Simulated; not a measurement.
# Bands by layer and vacuum level of monolayer CrBrO, part 3 of 4

Wanted: the bands by layer, the work function or ionisation potential, and valence spectra of monolayer CrBrO.

DFT, r2SCAN+U, plane-wave PAW, default files, scalar-relativistic.

So far, gap on the k-mesh (eV): step 2 (the crystal that the slab is cut from) 1.67.

### Step 4. Layer-resolved bands, DOS and potential

The main run: bands along the zone's path, the projected DOS and the planar potential.

File input.yaml:

```yaml
crystal:
  lattice:
    - [3.2983998559, 0.0, 0.0]
    - [0.0, 3.8685100514, 0.0]
    - [0.0, 0.0, 20.3504]
  atoms:
    - { symbol: Br, position: [0.0, 0.5, 0.6315305075] }
    - { symbol: Cr, position: [0.5, 0.5, 0.5406736051], spin: 3.0 }
    - { symbol: O, position: [0.5, 0.0, 0.5194809256] }
    - { symbol: O, position: [0.0, 0.5, 0.4805190744] }
    - { symbol: Cr, position: [0.0, 0.0, 0.4593263949], spin: 3.0 }
    - { symbol: Br, position: [0.5, 0.0, 0.3684694925] }
magnetization:
  spin_polarized: true
kpoints:
  mp_grid: { grid: [8, 8, 1] }
scf:
  occupations: { method: fermi_dirac, width: 0.02 }
  n_extra_bands: 8
hamiltonian:
  xc: r2scan
  pseudopotentials: { kind: paw }
  hubbard: [{ species: Cr, l: d, u_eff: 1.9 }]
output:
  forces: true
  write_potential: true
  volumetric_format: []
  efg: { contact_densities: true }
  dos:
    projected: true
    de: 0.05
    e_range: [-30, 12]
    method: { smearing: { sigma: 0.12, scheme: gaussian } }
  eigenstates:
    kpoints:
      - [0.5, 0.0, 0.0]
      - [0.45833333, 0.0, 0.0]
      - [0.41666667, 0.0, 0.0]
      - [0.375, 0.0, 0.0]
      - [0.33333333, 0.0, 0.0]
      - [0.29166667, 0.0, 0.0]
      # [... 40 more points ...]
      - [0.5, 0.08333333, 0.0]
      - [0.5, 0.04166667, 0.0]
    e_range: [-8.0, 6.0]
    unfold:
      supercell_matrix: [[1, 0, 0], [0, 1, 0], [0, 0, 1]]
      layers:
        axis: 3
        edges: [0.171913, 0.433814, 0.565245, 0.565345, 0.828086]
```

The run is started by

```sh
$ dft run input.yaml --threads 4 --pin off --max-ram 12288MiB --backend cpu --events-out ev --progress --plain --runs-dir out
```

Numbers of over 12 decimals in the logs are rounded to 6 here.

The log of the run:

```text
[...]
Crystal: 6 atoms, lattice volume = 259.669 Å³
Basis set: ecut = 500 eV, 6541 PW (Γ), exchange–correlation on 100×120×600 points (64 copies of the dense FFT grid, shifted against one another)
Bands: 35, of which v1, the nominal top of the filled ones, is band 27 counted from 1 (26 counted from 0)
Symmetry: 8 space group operations
[...]
k-points: 25 of 64
[...]
Starting moments: Σ|m| = 6 μB on 2 of 6 sites
[...]
SCF iter   1: F=—  HF=-13496.207363 eV  |F-HF|=—  |Δ(HF+E_count)|=         —  Δρ=6.25e-2 (↑6.25e-2 ↓4.83e-2)  dr2=3.14e1  dr2_τ=4.68e-1  dr2_m=7.68e-1  M=6.000 μB ∫|m|=6.285 μB  β_m=0.30  ethr=3.10e-3  ⟨swp⟩=10.8  Hψ=9162  notcnv=0
[...]
SCF iter  13: F=-13491.658282 eV  HF=-13491.658282 eV  |F-HF|=1.43e-7  |Δ(HF+E_count)|=   7.98e-7  Δρ=3.37e-6 (↑3.37e-6 ↓3.07e-6)  dr2=7.34e-8  dr2_τ=2.35e-9  dr2_m=3.83e-9  M=6.000 μB ∫|m|=6.399 μB  ethr=1.85e-10  ⟨swp⟩=20.2  Hψ=14818  notcnv=0
SCF 1 converged in 13 iterations: F = -13491.658282 eV  dr2 = 7.34e-8
[...]
NSCF: frozen V_eff on 48 k-points
SCF converged after 13 iterations
Magnetization: 6.0000 μB (30.0000 up, 24.0000 down)
Absolute magnetization: 6.3980 μB (∫|ρ↑−ρ↓|, with the PAW one-centre terms)
[...]
Per-site moments (μB) at R_I (Å): [(-0.034272, 1.022015), (2.502822, 0.817473), (-0.013246, 0.817473), (-0.013246, 0.817473), (2.502822, 0.817473), (-0.034272, 1.022015)]
Free energy (F): -13491.658282 eV
[...]
Internal energy: -13491.658282 eV  (E = F + TS)
E sigma→0 (E₀):  -13491.658282 eV
Fermi energy:    -0.488803 eV
[...]
--- Forces (eV/Å), atoms counted from 1 ---
  atom   1  Br     0.00000000     0.00000000     0.04071834
  atom   2  Cr     0.00000000     0.00000000     0.01406822
  atom   3  O     -0.00000000     0.00000000     0.00456604
  atom   4  O      0.00000000     0.00000000    -0.00456604
  atom   5  Cr     0.00000000     0.00000000    -0.01406822
  atom   6  Br    -0.00000000     0.00000000    -0.04071834
  max |Σ_I F_I| component: 2.42e-27 eV/Å
[...]
atom   1  Br V_zz =   -25.055976   η = 0.2006   by run symmetry: allowed
[...]
atom   2  Cr V_zz =    -2.738233   η = 0.1744   by run symmetry: allowed
[...]
atom   3  O  V_zz =    -2.475324   η = 0.2658   by run symmetry: allowed
[...]
atom   4  O  V_zz =    -2.475324   η = 0.2658   by run symmetry: allowed
[...]
atom   5  Cr V_zz =    -2.738233   η = 0.1744   by run symmetry: allowed
[...]
atom   6  Br V_zz =   -25.055976   η = 0.2006   by run symmetry: allowed
[...]
--- Band table (eV; the first three rows and the last of 50) ---
  k-point 0 ↑: bands = [... 23 lower, -3.6232, -3.4541, -2.7038, -2.4600, -2.1831, -1.7350, -1.4198, 0.7188, ... 4 higher]
  k-point 1 ↑: bands = [... 23 lower, -3.6187, -3.3641, -2.6451, -2.3667, -2.1476, -2.0512, -1.7037, 0.8886, ... 4 higher]
  k-point 2 ↑: bands = [... 23 lower, -3.4680, -3.1113, -2.5128, -2.4777, -2.2977, -2.1517, -2.0662, 1.1903, ... 4 higher]
  k-point 24 ↓: bands = [... 23 lower, -3.2062, 2.3812, 2.3812, 2.6907, 2.6907, 2.9786, 2.9786, 3.2242, ... 4 higher]
Occupation matrices written to <dir>
```

It took 32 s on 4 threads of Intel Xeon Platinum 8488C (Sapphire Rapids), shared host; peak memory 1.6 GiB; 2 min of CPU time.

This step gave:

* free energy: -13491.6583 eV
* Fermi energy: -0.4888 eV
* magnetization: 6 μB
* site moments: -0.03427, 2.503, -0.01325, -0.01325, 2.503, -0.03427 μB
* gap on the k-mesh: 1.875 eV
* share of occupied states in no projected shell: 0.0077 of the occupied states in the window
* ionisation potential, upper face: 6.575 eV
* upper vacuum level less the lowest empty level (Kohn–Sham affinity): 4.725 eV
* ionisation potential, lower face: 6.575 eV
* gap on the path: 1.85 eV

A(k,E), total, spin up over k along the path and E. Zero: valence-band maximum.

Ten even steps from '_' (0.0 eV⁻¹) to '@' (7.5 eV⁻¹), each cell a mean:
```
____________________________________________________________
____________________________________________________________
______________________......____::----------------..________
____________..::--========**##**--______________..----..____
====--====++++====------::......----....::----------==++====
======----::::::....______________..::::..__________....----
____________________________________________________________
____________________________________________________________
____________________________________________________________
------------------::____________..____________________..::--
........::::----==++**++++**####======::..........::----::..
======--::::..--==--==++++--..::==++++**##++====--::....--==
========------::::::::--==**##**==--======**%%%%%%######++==
--==++**####%%%%%%******++++==++##++====++++====++++**++==--
%%++==--++##**++**##**--::......::==++============++##%%%%%%
----::----::--++--::----==------======..________::--::..::::
__..::--::--..__..::::..____....______==--::::==::__________
::--====::__________..::::______..::--==++@@@@**====----::::
--====::--------------::--++++==--::..----::..::==========--
##==::..__________..::==============--..____________..::++##
__..::----::::::::....______--====--..______________..--::__
__________....::::::..........____..----..______::--::______
```
Columns: k along the path (Å⁻¹) from 0 to 3.53 (not evenly spaced); rows upwards: E (eV) from -6.77 to 4.91.

A(k,E), total, spin dn over k along the path and E. Zero: valence-band maximum.

Values in eV⁻¹, 12 rows by 16 columns, each cell a mean:
```
5.4 5.2 5.7 6.0 5.8 4.9 4.9 4.7 4.3 4.3 4.4 5.2 5.4 5.5 6.3 5.8
4.0 4.1 3.7 3.3 3.4 3.7 3.2 2.8 3.1 3.3 3.2 2.5 2.3 2.7 2.8 3.5
0.2 0.2 0.2 0.2 0.2 0.2 0.2 0.2 0.2 0.2 0.1 0.1 0.1 0.2 0.2 0.2
0.1 0.1 0.1 0.1 0.1 0.1 0.1 0.1 0.1 0.1 0.1 0.1 0.1 0.1 0.1 0.1
0.1 0.1 0.1 0.1 0.1 0.1 0.1 0.1 0.1 0.1 0.1 0.1 0.1 0.1 0.1 0.1
1.7 1.2 0.4 0.7 1.2 1.2 1.3 1.5 0.7 0.1 0.1 0.1 0.1 0.1 0.7 1.7
0.4 1.1 2.8 3.5 2.9 2.7 2.0 1.7 2.5 1.7 0.9 1.6 1.8 1.9 1.4 0.4
3.0 2.1 3.3 2.7 2.6 2.2 2.4 2.2 2.3 4.0 3.3 2.4 2.2 2.8 3.5 3.5
1.4 3.4 1.6 1.2 1.3 1.9 1.5 1.1 0.8 1.2 3.4 3.8 2.9 1.5 0.6 0.7
3.7 2.6 2.0 1.9 2.0 2.6 3.4 3.6 3.5 3.0 2.2 2.0 2.9 3.5 3.7 3.8
1.6 1.6 1.9 1.9 1.8 1.0 0.7 1.7 2.0 1.8 0.7 0.3 0.3 1.3 2.0 1.8
0.1 0.1 0.1 0.1 0.1 0.4 0.6 0.2 0.1 0.3 1.3 1.8 1.8 0.8 0.1 0.1
```
Columns: k along the path (Å⁻¹) from 0 to 3.53 (not evenly spaced); rows upwards: E (eV) from -6.77 to 4.91.

A(k,E), top over k along the path and E. Zero: valence-band maximum.

Values in eV⁻¹, 12 rows by 16 columns, each cell a mean:
```
0.51 0.42 0.46 0.54 0.53 0.45 0.43 0.41 0.36 0.31 0.31 0.38 0.40 0.42 0.54 0.55
0.28 0.36 0.34 0.32 0.35 0.41 0.44 0.47 0.48 0.46 0.43 0.37 0.35 0.35 0.25 0.24
0.33 0.27 0.29 0.36 0.36 0.33 0.30 0.26 0.26 0.24 0.23 0.26 0.27 0.27 0.35 0.35
0.08 0.12 0.10 0.05 0.05 0.04 0.03 0.03 0.03 0.04 0.04 0.03 0.03 0.03 0.04 0.06
0.10 0.10 0.11 0.14 0.12 0.07 0.06 0.06 0.05 0.04 0.03 0.03 0.03 0.04 0.05 0.09
1.54 1.23 0.84 1.06 1.35 1.32 1.16 1.29 0.82 0.31 0.17 0.15 0.17 0.40 0.99 1.54
0.52 0.92 1.61 2.01 1.83 1.73 1.57 1.36 1.70 1.40 1.08 1.26 1.45 1.39 1.02 0.53
1.41 1.36 2.07 1.87 1.73 1.77 1.82 1.74 1.92 2.85 2.46 2.06 1.85 1.68 1.48 1.43
0.62 1.14 0.84 0.44 0.49 0.58 0.76 0.87 0.82 0.75 1.41 0.94 0.74 0.67 0.59 0.57
1.44 1.11 0.38 0.23 0.20 0.30 0.37 0.36 0.38 0.44 0.69 1.45 1.64 1.57 1.52 1.43
0.39 0.20 0.19 0.22 0.23 0.21 0.23 0.27 0.25 0.26 0.20 0.09 0.11 0.21 0.31 0.43
0.04 0.04 0.07 0.11 0.11 0.08 0.08 0.12 0.14 0.08 0.09 0.08 0.09 0.11 0.10 0.04
```
Columns: k along the path (Å⁻¹) from 0 to 3.53 (not evenly spaced); rows upwards: E (eV) from -6.77 to 4.91.

A(k,E), middle over k along the path and E. Zero: valence-band maximum.

Ten even steps from '0' (0.1 eV⁻¹) to '9' (6.9 eV⁻¹), each cell a mean:
```
444444566555555567777665555544
988889876666666544445777789999
666654444666544478888777754456
011112344444567731100000134210
333345543332211122112333333443
333332211100000000221000000133
000000000000000000000000000000
000000000000000000000000000000
000000000000000000000000000000
001111111100000000000000000000
000111212343345533321111111000
333321122223321134456433211123
333333222233455533333466666653
355556887554322233234433456543
964466555642110112221111358899
245433454354211122212233431112
233333212224333344467777411122
344653322347965546765774444444
578666666653477542133112444665
753222322334556877620000034357
012332222222213344334333322320
000001122211111001332111232000
```
Columns: k along the path (Å⁻¹) from 0 to 3.53 (not evenly spaced); rows upwards: E (eV) from -6.77 to 4.91.

Peaks of A(k,E) at the labelled points: for each region the eleven nearest the zero at most, each over 6 % of that point's highest, and the highest may be left out; weight and spread sum the levels within three half widths or 0.3 eV, so near peaks share levels. Peaks of the spectral function, the first 40 of 132 rows:

| point | weight on | E (eV) | A (1/eV) | weight near the peak | rms spread of levels (eV) |
| --- | --- | --- | --- | --- | --- |
| X | total | -3.03 | 9.655 | 6 | 0.127 |
| X | total | -2.87 | 11.6 | 8 | 0.171 |
| X | total | -2.73 | 12.63 | 8 | 0.132 |
| X | total | -2.57 | 15.1 | 6 | 0.081 |
| X | total | -1.81 | 7.072 | 2 | 0 |
| X | total | -1.27 | 7.017 | 2 | 0 |
| X | total | -0.69 | 6.995 | 2 | 0 |
| X | total | -0.27 | 6.858 | 2 | 0 |
| X | total | 2.11 | 6.718 | 2 | 0 |
| X | total | 2.59 | 6.833 | 2 | 0 |
| X | total | 3.73 | 8.841 | 4 | 0.084 |
| X | top | -2.87 | 2.768 | 1.793 | 0.162 |
| X | top | -2.59 | 3.383 | 1.787 | 0.141 |
| X | top | -1.81 | 0.869 | 0.23 | 0 |
| X | top | -1.27 | 0.764 | 0.185 | 0 |
| X | top | -0.69 | 3.183 | 0.952 | 0 |
| X | top | -0.27 | 2.806 | 0.828 | 0 |
| X | top | 2.13 | 0.468 | 0.131 | 0 |
| X | top | 2.59 | 0.859 | 0.257 | 0 |
| X | top | 3.71 | 0.592 | 0.2 | 0.074 |
| X | top | 4.11 | 0.879 | 0.454 | 0.159 |
| X | top | 4.35 | 0.809 | 0.616 | 0.199 |
| X | middle | -3.03 | 6.825 | 3.967 | 0.141 |
| X | middle | -2.73 | 8.124 | 4.441 | 0.122 |
| X | middle | -2.57 | 8.479 | 3.746 | 0.09 |
| X | middle | -1.81 | 5.35 | 1.546 | 0 |
| X | middle | -1.27 | 5.508 | 1.636 | 0 |
| X | middle | -0.71 | 0.64 | 0.096 | 0 |
| X | middle | -0.27 | 1.249 | 0.343 | 0 |
| X | middle | 2.11 | 5.797 | 1.742 | 0 |
| X | middle | 2.59 | 5.131 | 1.49 | 0 |
| X | middle | 3.73 | 7.701 | 3.607 | 0.084 |
| X | middle | 3.87 | 8.622 | 5.171 | 0.16 |
| Γ | total | -2.85 | 7.838 | 5 | 0.177 |
| Γ | total | -2.57 | 6.229 | 4 | 0.199 |
| Γ | total | -2.27 | 12.32 | 6 | 0.132 |
| Γ | total | -2.03 | 8.48 | 5 | 0.12 |
| Γ | total | -1.31 | 10.59 | 5 | 0.135 |
| Γ | total | -1.03 | 8.44 | 5 | 0.199 |
| Γ | total | -0.75 | 7.204 | 4 | 0.151 |

The DOS has structure finer than the step of the table below, so its rows give means over 1 eV, whole bins alone (the curve runs from -21.8 to 5.41 eV). Peaks (eV: height): total -2.5: 10.2, -1.6: 6.72, 3.5: 7.42, 4.1: 7.11; Br 4p -4.2: 1.83, -2.5: 5.10, -1.5: 3.52, -1.0: 3.03; O 2p -5.8: 2.41, -4.9: 3.28, -4.2: 2.62, -3.7: 2.24; Cr 3d -2.5: 3.35, 3.5: 5.97, 4.0: 6.12, 4.4: 6.15; Cr 4s -19.7: 0.340, -14.8: 0.461, -5.8: 0.106, -2.7: 0.139.

* holds the states left over by the projection beside any projected weight of its own. The DOS by E, zero at the valence-band maximum; means over each step; 7 of 8 lines; values in states/eV/cell:

| E (eV) | total | Br 4p | O 2p | Cr 3d | Cr 4s | Cr 4p* | Br 4s |
| --- | --- | --- | --- | --- | --- | --- | --- |
| -21 | 0 | 0 | 0 | 0 | 0 | 0 | 0 |
| -20 | 0.856 | 0.00130 | 0.00406 | 0.0254 | 0.165 | 0.00536 | 1.3e-4 |
| -19 | 3.14 | 0.00344 | 0.0106 | 0.230 | 0.115 | 0.0204 | 0.00110 |
| -18 | 5.3e-4 | 0 | 0 | 6.2e-5 | 1.0e-6 | 1.2e-6 | 0 |
| -17 | 0 | 0 | 0 | 0 | 0 | 0 | 0 |
| -16 | 0 | 0 | 0 | 0 | 0 | 0 | 0 |
| -15 | 2.43 | 0.0155 | 0.00509 | 0.0645 | 0.177 | 0.00293 | 2.14 |
| -14 | 1.57 | 0.0101 | 0.00300 | 0.0695 | 0.0275 | 0.00167 | 1.45 |
| -13 | 0 | 0 | 0 | 0 | 0 | 0 | 0 |
| -12 | 0 | 0 | 0 | 0 | 0 | 0 | 0 |
| -11 | 0 | 0 | 0 | 0 | 0 | 0 | 0 |
| -10 | 0 | 0 | 0 | 0 | 0 | 0 | 0 |
| -9 | 0 | 0 | 0 | 0 | 0 | 0 | 0 |
| -8 | 0 | 0 | 0 | 0 | 0 | 0 | 0 |
| -7 | 0.713 | 0.0174 | 0.425 | 0.230 | 0.0290 | 0.00682 | 0.00381 |
| -6 | 2.36 | 0.0939 | 1.50 | 0.643 | 0.0721 | 0.0280 | 0.0107 |
| -5 | 4.13 | 0.429 | 2.46 | 1.09 | 0.0670 | 0.0491 | 0.0194 |
| -4 | 4.67 | 1.32 | 2.15 | 1.03 | 0.0737 | 0.0484 | 0.0260 |
| -3 | 5.88 | 2.63 | 1.45 | 1.60 | 0.0804 | 0.0618 | 0.0483 |
| -2 | 6.76 | 3.21 | 1.18 | 2.21 | 0.0423 | 0.0767 | 0.0240 |
| -1 | 4.81 | 2.56 | 0.786 | 1.34 | 0.0248 | 0.0792 | 0.00573 |
| 0 | 0.681 | 0.404 | 0.102 | 0.162 | 0.00180 | 0.00913 | 1.3e-4 |
| 1 | 0 | 0 | 0 | 0 | 0 | 0 | 0 |
| 2 | 1.55 | 0.234 | 0.135 | 1.04 | 0.00753 | 0.0426 | 0.0195 |
| 3 | 2.87 | 0.295 | 0.427 | 2.01 | 0.00599 | 0.0657 | 0.0233 |
| 4 | 6.41 | 0.328 | 0.391 | 5.41 | 0.0391 | 0.120 | 0.0373 |

Simulated valence spectra by photon energy, shown to 13 eV, since a deeper line would dwarf them at some energies; the 100 % can be that line's tail at the edge; this run's widths, added to any smearing of the DOS itself: Gaussian 0.1 eV, Lorentzian 0.05 eV plus 0.05 an eV of depth. Table of intensity by binding energy, zero at the valence-band maximum; values in % of the maximum within 13 eV:

| binding energy (eV) | 21.2 eV | 60 eV | 1486.7 eV | 2150 eV | 5950 eV |
| --- | --- | --- | --- | --- | --- |
| -1.0 | 0.758 | 0.936 | 0.789 | 0.796 | 0.869 |
| -0.5 | 1.21 | 1.38 | 1.23 | 1.23 | 1.30 |
| 0.0 | 5.74 | 5.10 | 5.71 | 5.73 | 5.66 |
| 0.5 | 35.3 | 32.7 | 34.1 | 34.1 | 33.1 |
| 1.0 | 63.7 | 58.5 | 63.0 | 62.8 | 60.9 |
| 1.5 | 74.0 | 67.9 | 73.3 | 73.2 | 71.3 |
| 2.0 | 64.4 | 74.8 | 61.3 | 60.5 | 58.4 |
| 2.5 | 99.3 | 99.2 | 99.2 | 99.2 | 99.2 |
| 3.0 | 51.8 | 60.0 | 47.4 | 47.4 | 47.5 |
| 3.5 | 38.7 | 57.8 | 32.2 | 31.7 | 31.4 |
| 4.0 | 41.7 | 65.0 | 32.1 | 31.5 | 31.2 |
| 4.5 | 40.3 | 74.2 | 28.6 | 27.7 | 27.2 |
| 5.0 | 29.0 | 75.6 | 15.3 | 13.8 | 13.1 |
| 5.5 | 20.1 | 57.4 | 9.43 | 8.27 | 7.80 |
| 6.0 | 14.6 | 43.0 | 6.60 | 5.79 | 5.76 |
| 6.5 | 8.96 | 28.0 | 4.16 | 3.60 | 3.71 |
| 7.0 | 4.20 | 12.9 | 2.23 | 2.02 | 2.28 |
| 7.5 | 1.35 | 3.78 | 1.12 | 1.11 | 1.51 |
| 8.0 | 0.767 | 2.06 | 0.909 | 0.955 | 1.44 |
| 8.5 | 0.532 | 1.45 | 0.862 | 0.935 | 1.51 |
| 9.0 | 0.401 | 1.14 | 0.881 | 0.979 | 1.67 |
| 9.5 | 0.317 | 0.985 | 0.949 | 1.08 | 1.91 |
| 10.0 | 0.259 | 0.910 | 1.07 | 1.23 | 2.26 |
| 10.5 | 0.216 | 0.898 | 1.25 | 1.46 | 2.76 |
| 11.0 | 0.184 | 0.946 | 1.54 | 1.81 | 3.50 |
| 11.5 | - | 1.07 | 1.97 | 2.35 | 4.64 |
| 12.0 | - | 1.32 | 2.69 | 3.24 | 6.51 |
| 12.5 | - | 1.80 | 3.99 | 4.83 | 9.87 |

Maxima picked by a test of local sharpness, so broad peaks and shoulders can be missing; peaks within 0.45 eV of a curve's cut are left out. Valence peaks, by row:

| photon energy (eV) | binding energy (eV) | height (% of the maximum within 13 eV) | main shell | its share (%) |
| --- | --- | --- | --- | --- |
| 21.2 | 4.219 | 46.7 | Br 4p | 57.22 |
| 21.2 | 2.519 | 100 | Br 4p | 81.55 |
| 21.2 | 1.519 | 74.31 | Br 4p | 82.87 |
| 21.2 | 0.969 | 64.21 | Br 4p | 83.88 |
| 60 | 19.07 | 22.45 | O 2s | 84.38 |
| 60 | 14.57 | 31.29 | Br 4s | 91.28 |
| 60 | 4.869 | 79.27 | O 2p | 64.7 |
| 60 | 4.319 | 77.28 | O 2p | 60.66 |
| 60 | 3.769 | 62.31 | O 2p | 60.96 |
| 60 | 3.269 | 62.01 | O 2p | 50 |
| 60 | 2.519 | 100 | Cr 3d | 57.04 |
| 60 | 1.869 | 75.65 | Cr 3d | 58.24 |
| 60 | 1.669 | 75.12 | Cr 3d | 58.06 |
| 60 | 1.119 | 61.31 | Cr 3d | 58.1 |
| 1487 | 19.07 | 40.42 | O 2s | 95.76 |
| 1487 | 14.57 | 80.05 | Br 4s | 97.34 |
| 1487 | 4.169 | 35.7 | Br 4p | 82.04 |
| 1487 | 2.519 | 100 | Br 4p | 88.44 |
| 1487 | 1.469 | 73.4 | Br 4p | 91.55 |
| 1487 | 0.969 | 63.73 | Br 4p | 91.65 |
| 2150 | 19.07 | 38.65 | O 2s | 95.2 |
| 2150 | 14.57 | 98.91 | Br 4s | 97.85 |
| 2150 | 4.169 | 35 | Br 4p | 86.13 |
| 2150 | 2.519 | 100 | Br 4p | 91.02 |
| 2150 | 1.469 | 73.4 | Br 4p | 94.22 |
| 2150 | 0.969 | 63.67 | Br 4p | 94.42 |
| 5950 | 19.07 | 38.9 | O 2s | 91.53 |
| 5950 | 14.57 | 209.7 | Br 4s | 98.74 |
| 5950 | 4.169 | 34.54 | Br 4p | 86.74 |
| 5950 | 2.519 | 100 | Br 4p | 90.47 |
| 5950 | 1.469 | 71.64 | Br 4p | 95.95 |
| 5950 | 0.969 | 61.83 | Br 4p | 96.64 |

From the valence-band maximum. Planar mean, electrostatic potential against z:

| z (Å) | planar mean, electrostatic potential (eV) |
| --- | --- |
| 0.0 | 6.57 |
| 0.5 | 6.57 |
| 1.0 | 6.57 |
| 1.5 | 6.57 |
| 2.0 | 6.57 |
| 2.5 | 6.57 |
| 3.0 | 6.57 |
| 3.5 | 6.57 |
| 4.0 | 6.57 |
| 4.5 | 6.57 |
| 5.0 | 6.56 |
| 5.5 | 6.52 |
| 6.0 | 6.26 |
| 6.5 | 4.97 |
| 7.0 | -1.79 |
| 7.5 | -6.81 |
| 8.0 | -2.76 |
| 8.5 | 0.908 |
| 9.0 | -4.12 |
| 9.5 | -9.07 |
| 10.0 | -7.93 |
| 10.5 | -8.69 |
| 11.0 | -7.95 |
| 11.5 | -2.55 |
| 12.0 | 1.14 |
| 12.5 | -4.79 |
| 13.0 | -6.29 |
| 13.5 | 0.896 |
| 14.0 | 5.56 |
| 14.5 | 6.39 |
| 15.0 | 6.54 |
| 15.5 | 6.57 |
| 16.0 | 6.57 |
| 16.5 | 6.57 |
| 17.0 | 6.57 |
| 17.5 | 6.57 |
| 18.0 | 6.57 |
| 18.5 | 6.57 |
| 19.0 | 6.57 |
| 19.5 | 6.57 |
| 20.0 | 6.57 |

[end of part 3 of 4]

[Logs are printed without paths, hosts, clocks, repeated set-up lines and the standing remarks that a program may print on its own settings, such as how far it seeks lower states.]

[Hosts, paths, dates, database ids (printed as entryN), source tags and the programs' standing remarks are cut or masked in the printed files.]

[Maps of the electrostatic potential energy from the program leave out the sawtooth potential of an applied field or a dipole correction, so their vacuum need not be flat; work functions include it.]
